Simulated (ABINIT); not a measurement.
# Quasiparticle gap of AlP (F-43m) in ABINIT

Wanted: ground state, empty states, screening and self-energy for AlP (F-43m).

Method: LDA and many-body steps on it, plane waves, in ABINIT 10.8.3.

Report form: the programs' logs are mostly left out.

### 1. Starting point

The structure is cubic, space group F-43m (No. 216). The conventional cell has a = 5.473 Å, b = 5.473 Å, c = 5.473 Å, α = 90.00°, β = 90.00°, γ = 90.00°. Nearest to Al lie 4 P at 2.37 Å. Nearest to P lie 4 Al at 2.37 Å. Farther neighbours are not listed.

Structure file:

```cif
data_structure
_symmetry_space_group_name_H-M 'F-43m'
_symmetry_Int_Tables_number 216
_cell_length_a 5.4730
_cell_length_b 5.4730
_cell_length_c 5.4730
_cell_angle_alpha 90.000
_cell_angle_beta 90.000
_cell_angle_gamma 90.000
_cell_volume 163.93
loop_
_atom_site_label
_atom_site_type_symbol
_atom_site_symmetry_multiplicity
_atom_site_Wyckoff_symbol
_atom_site_fract_x
_atom_site_fract_y
_atom_site_fract_z
_atom_site_occupancy
Al1 Al 4 a 0.00000 0.00000 0.00000 1
P1 P 4 c 0.25000 0.25000 0.25000 1
```

The cell and positions are those that the Materials Project relaxed with its own functionals (PBE, PBE+U or r2SCAN), kept fixed.

### 2. Ground state

This step: ABINIT 10.8.3; DFT, LDA, plane waves, norm-conserving pseudopotentials.

The ground-state density comes first.

run.abi reads:

```
acell 3*1.0 Angstrom
rprim 
  -0.000000000000 2.736483713000 2.736483713000
  2.736483713000 -0.000000000000 2.736483713000
  2.736483713000 2.736483713000 -0.000000000000
ntypat 2
znucl 13 15
natom 2
typat 1 2
xred 
  0.000000000000 0.000000000000 0.000000000000
  0.750000000000 0.750000000000 0.750000000000
pp_dirpath "pseudos"
pseudos "Al.upf, P.upf"
ecut 18
ngkpt 6 6 6
nshiftk 1
shiftk 0 0 0
kptopt 1
chksymbreak 0
nband 9
occopt 1
tolvrs 1e-10
nstep 60
prtwf 0
indata_prefix "in"
outdata_prefix "out"
tmpdata_prefix "tmp"
```

Command:

```
OMP_NUM_THREADS=1 mpirun -n 4 abinit run.abi > log
```

Run time: 2.6 s. Hardware: 4 MPI ranks of Arm Neoverse V2, shared host; peak memory 0.07 GiB; 10 s of CPU time.

This step gave:

| Item | Value |
| --- | --- |
| total energy | -254.7421 eV |
| gap | 1.463 eV |
| k of the valence top | 0, 0, 0 |
| k of the conduction bottom | 0.5, 0.5, 0 |
| least direct gap | 3.027 eV |
| pressure | -2.162 GPa |

The gap is indirect, with the least direct gap 1.56 eV higher.

The cutoff was set for levels, not for stress, so the pressure can be off by some GPa.

### 3. Bands along the symmetry lines

The cheap functional maps the bands first; the places of the edges decide which points the dearer methods must see.

run.abi reads:

```
acell 3*1.0 Angstrom
rprim 
  -0.000000000000 2.736483713000 2.736483713000
  2.736483713000 -0.000000000000 2.736483713000
  2.736483713000 2.736483713000 -0.000000000000
ntypat 2
znucl 13 15
natom 2
typat 1 2
xred 
  0.000000000000 0.000000000000 0.000000000000
  0.750000000000 0.750000000000 0.750000000000
pp_dirpath "pseudos"
pseudos "Al.upf, P.upf"
ecut 18
iscf -2
irdden 1
kptopt 0
nkpt 50
kpt 
  0.00000000 0.00000000 0.00000000
  -0.06250000 -0.06250000 0.00000000
  -0.12500000 -0.12500000 0.00000000
  -0.18750000 -0.18750000 0.00000000
  -0.25000000 -0.25000000 0.00000000
  -0.31250000 -0.31250000 0.00000000
  -0.37500000 -0.37500000 0.00000000
  -0.43750000 -0.43750000 0.00000000
  -0.50000000 -0.50000000 0.00000000
  -0.48437500 -0.48437500 0.03125000
  -0.46875000 -0.46875000 0.06250000
  -0.45312500 -0.45312500 0.09375000
  -0.43750000 -0.43750000 0.12500000
  -0.42187500 -0.42187500 0.15625000
  -0.40625000 -0.40625000 0.18750000
  -0.39062500 -0.39062500 0.21875000
  -0.37500000 -0.37500000 0.25000000
  -0.37500000 0.00000000 0.37500000
  -0.32812500 0.00000000 0.32812500
  -0.28125000 0.00000000 0.28125000
  -0.23437500 0.00000000 0.23437500
  -0.18750000 0.00000000 0.18750000
  -0.14062500 0.00000000 0.14062500
  -0.09375000 0.00000000 0.09375000
  -0.04687500 0.00000000 0.04687500
  0.00000000 0.00000000 0.00000000
  0.00000000 0.00000000 0.06250000
  0.00000000 0.00000000 0.12500000
  0.00000000 0.00000000 0.18750000
  0.00000000 0.00000000 0.25000000
  0.00000000 0.00000000 0.31250000
  0.00000000 0.00000000 0.37500000
  0.00000000 0.00000000 0.43750000
  0.00000000 0.00000000 0.50000000
  -0.06250000 -0.03125000 0.46875000
  -0.12500000 -0.06250000 0.43750000
  -0.18750000 -0.09375000 0.40625000
  -0.25000000 -0.12500000 0.37500000
  -0.31250000 -0.15625000 0.34375000
  -0.37500000 -0.18750000 0.31250000
  -0.43750000 -0.21875000 0.28125000
  -0.50000000 -0.25000000 0.25000000
  -0.50000000 -0.28125000 0.21875000
  -0.50000000 -0.31250000 0.18750000
  -0.50000000 -0.34375000 0.15625000
  -0.50000000 -0.37500000 0.12500000
  -0.50000000 -0.40625000 0.09375000
  -0.50000000 -0.43750000 0.06250000
  -0.50000000 -0.46875000 0.03125000
  -0.50000000 -0.50000000 0.00000000
istwfk *1
nband 14
nbdbuf 5
tolwfr 1e-07
nstep 50
prtwf 0
prtvol 0
indata_prefix "in"
outdata_prefix "out"
tmpdata_prefix "tmp"
```

Wall time 3.6 s (4 MPI ranks); peak memory 0.24 GiB; 14 s of CPU time.

Numbers from this step:

* gap: 1.463 eV
* k of the valence top: 0, 0, 0
* k of the conduction bottom: -0.5, -0.5, 0
* least direct gap: 3.027 eV

The gap is 1.463 eV, as in the run before at this level.

Electronic bands along the path, in eV, zero at the top of the highest filled band; v1 is the highest filled band, c1 the lowest empty one:

```csv
point,v4,v3,v2,v1,c1,c2,c3,c4
Γ,-11.47,0.00,0.00,0.00,3.03,4.47,4.47,4.47
halfway,-10.59,-2.92,-1.29,-1.29,2.74,3.95,6.96,6.96
X,-9.14,-5.33,-2.10,-2.10,1.46,2.34,10.82,10.82
halfway,-9.13,-5.25,-2.69,-2.01,1.84,3.08,9.79,10.09
U,-9.17,-5.05,-3.44,-1.74,2.31,4.99,8.33,8.56
jump to K,-9.17,-5.05,-3.44,-1.74,2.31,4.99,8.33,8.56
halfway,-10.51,-3.46,-1.96,-0.42,4.15,5.11,5.40,6.04
Γ,-11.47,0.00,0.00,0.00,3.03,4.47,4.47,4.47
halfway,-10.82,-3.20,-0.44,-0.44,3.14,5.05,5.05,6.72
L,-9.80,-5.55,-0.76,-0.76,2.63,4.74,4.74,8.06
halfway,-9.49,-5.19,-2.61,-1.49,3.84,4.40,6.77,7.56
W,-9.09,-4.94,-3.18,-2.83,4.23,5.80,6.02,6.23
halfway,-9.11,-5.17,-2.66,-2.51,2.55,3.46,8.49,8.86
X,-9.14,-5.33,-2.10,-2.10,1.46,2.34,10.82,10.82
```

### 4. Empty states on the mesh, 4×4×4 mesh, 209 bands

The sums over transitions need many empty states on a uniform mesh; this step solves for them.

run.abi reads:

```
acell 3*1.0 Angstrom
rprim 
  -0.000000000000 2.736483713000 2.736483713000
  2.736483713000 -0.000000000000 2.736483713000
  2.736483713000 2.736483713000 -0.000000000000
ntypat 2
znucl 13 15
natom 2
typat 1 2
xred 
  0.000000000000 0.000000000000 0.000000000000
  0.750000000000 0.750000000000 0.750000000000
pp_dirpath "pseudos"
pseudos "Al.upf, P.upf"
ecut 18
ngkpt 4 4 4
nshiftk 1
shiftk 0 0 0
kptopt 1
chksymbreak 0
irdden 1
istwfk *1
nband 209
prtvol 0
optdriver 6
gwr_task "HDIAGO"
paral_kgb 0
occopt 1
indata_prefix "in"
outdata_prefix "out"
tmpdata_prefix "tmp"
```

Wall time 4.1 s (4 MPI ranks); peak memory 0.33 GiB; 16 s of CPU time.

This step gave:

- gap: 1.463 eV
- k of the valence top: 0, 0, 0
- k of the conduction bottom: 0.5, 0.5, 0
- least direct gap: 3.027 eV
- k points computed: 8
- lowest point of the top converged band, above the valence top: 150.5686 eV

On this mesh the gap is 1.463 eV.

### 5. Screening, 4×4×4 mesh, 201 bands, screening to 244.9 eV

The RPA dielectric matrix is built and inverted for each q.

This step: RPA screening on LDA, plane waves, norm-conserving pseudopotentials.

Changes to run.abi since step 4:

```diff
@@ -20,10 +20,11 @@
 chksymbreak 0
-irdden 1
 istwfk *1
-nband 209
-prtvol 0
-optdriver 6
-gwr_task "HDIAGO"
-paral_kgb 0
 occopt 1
+irdwfk 1
+optdriver 3
+nband 201
+ecuteps 9
+inclvkb 2
+awtr 1
+symchi 1
 indata_prefix "in"
```

The job ended after 17 s (4 MPI ranks; peak memory 0.69 GiB).

This step gave:

- ε∞ with local fields, on this mesh, along the program's q direction: 11.57
- the same without local fields: 13.13
- plasma frequency: 16.41 eV
- plane waves in the screening matrix: 339

Local fields lower ε∞ by 12 %. On a Γ-centred mesh this coarse the value itself is usually too large, while a short band sum pulls it down.

### 6. Self-energy, 4×4×4 mesh, 201 bands, screening to 244.9 eV

The self-energy is evaluated for the states that the input lists, and the levels follow from it, in one-shot runs by the linearised quasiparticle equation.

This step: G0W0 on LDA, plane waves, norm-conserving pseudopotentials.

Changes to run.abi since step 5:

```diff
@@ -23,8 +23,19 @@
 irdwfk 1
-optdriver 3
+optdriver 4
 nband 201
+gwcalctyp 0
+ecutsigx 18
+symsigma 1
+nkptgw 3
+kptgw 
+  0.0000000000 0.0000000000 0.0000000000
+  0.5000000000 0.5000000000 0.0000000000
+  0.5000000000 0.0000000000 0.0000000000
+bdgw 
+  2 8
+  3 6
+  3 7
 ecuteps 9
-inclvkb 2
-awtr 1
-symchi 1
+irdscr 1
+ppmodel 1
 indata_prefix "in"
```

It took 40 s on 4 MPI ranks; peak memory 0.86 GiB.

This step gave:

```
G0W0 gap on the points computed              : 2.442 eV
starting gap on the mesh                     : 1.463 eV
k of the valence top                         : 0, 0, 0
k of the conduction bottom                   : 0.5, 0.5, 0
Z at the valence top                         : 0.763
Z at the conduction bottom                   : 0.793
least direct G0W0 gap on the computed points : 3.996 eV
```

The gap on the mesh goes from 1.46 eV to 2.44 eV, a correction of +0.98 eV.

Limits: finite bands, cutoff and mesh; coarse k mesh. v1 is the top filled band, c1 the lowest empty one. The levels before and after the correction (eV, zero at the valence-band top of each column):

```csv
,conduction bottom,valence top
Kohn-Sham,1.46,0.00
G0W0,2.44,0.00
```

```csv
,level,energy (eV)
Kohn-Sham,Γ v3-v1,0.000
Kohn-Sham,Γ c1,3.027
Kohn-Sham,Γ c2-c4,4.465
Kohn-Sham,(0.5 0.5 0) v2-v1,-2.105
Kohn-Sham,(0.5 0.5 0) c1,1.463
Kohn-Sham,(0.5 0.5 0) c2,2.339
G0W0,Γ v3-v1,0.000
G0W0,Γ c1,3.996
G0W0,Γ c2-c4,5.493
G0W0,(0.5 0.5 0) v2-v1,-2.149
G0W0,(0.5 0.5 0) c1,2.442
G0W0,(0.5 0.5 0) c2,3.392
```

### 7. Where the time went

Times are wall times on 4 MPI ranks of Arm Neoverse V2, shared host, good to a factor of about two.

```csv
step,time,share,memory (GiB)
ground state,2.6 s,4 %,0.07
bands along the symmetry lines,3.6 s,5 %,0.24
empty states on the mesh,4.1 s,6 %,0.33
screening,17 s,26 %,0.69
self-energy,40 s,59 %,0.86
```

### 8. Outcome

| Item | Value |
| --- | --- |
| LDA gap | 1.46 eV, indirect |
| G0W0 gap on the mesh | 2.44 eV |
| GW settings | 4×4×4 mesh, 201 bands, screening to 244.9 eV, Godby-Needs plasmon pole |
| known limits | not at the basis limit; coarse k mesh |

In words: G0W0 moves the gap on the mesh from 1.46 eV to 2.44 eV (+0.98 eV), with Z of 0.76 and 0.79 at the edges. Local fields lower the RPA ε∞ on this mesh from 13.13 to 11.57; a Γ-centred mesh this coarse tends to raise both, most where the direct gap is narrow, while a short band sum lowers them. Only 3 of the mesh's irreducible points were corrected, so a valley elsewhere could overtake. The dearest step here is «self-energy». Bands and cutoff are finite, so the gap is not at the basis limit. The miss can reach some tenths of an eV and take either sign; the mesh is an error of its own. In the G0W0 run levels were corrected at 3 k points alone, so a gap called «on the mesh» is the least over those, and an edge elsewhere would be missed. The 4×4×4 mesh is coarse for this cell, which bears on the long-range parts of exchange and screening.

[Paths, hosts, dates, memory and timing lines, banners, echoed tables and standing remarks are left out of the program output.]

[Logs are printed without paths, hosts, clocks, repeated set-up lines and the standing remarks that a program may print on its own settings, such as how far it seeks lower states.]

[Runs of the session that timed out or met a known fault of the program may be left out.]

[Hosts, paths, dates, database ids (printed as entryN), source tags and the programs' standing remarks are cut or masked in the printed files.]

[G0W0 gaps are taken among the corrected bands and points alone; a level outside them can change the order at an edge.]

[Where the unnamed code stands beside ABINIT at settings called matched, ABINIT's density can come from a denser mesh and the files from another edition; pairs whose starting gaps differed by over 0.03 eV were left out, so agreement reads better than it is.]
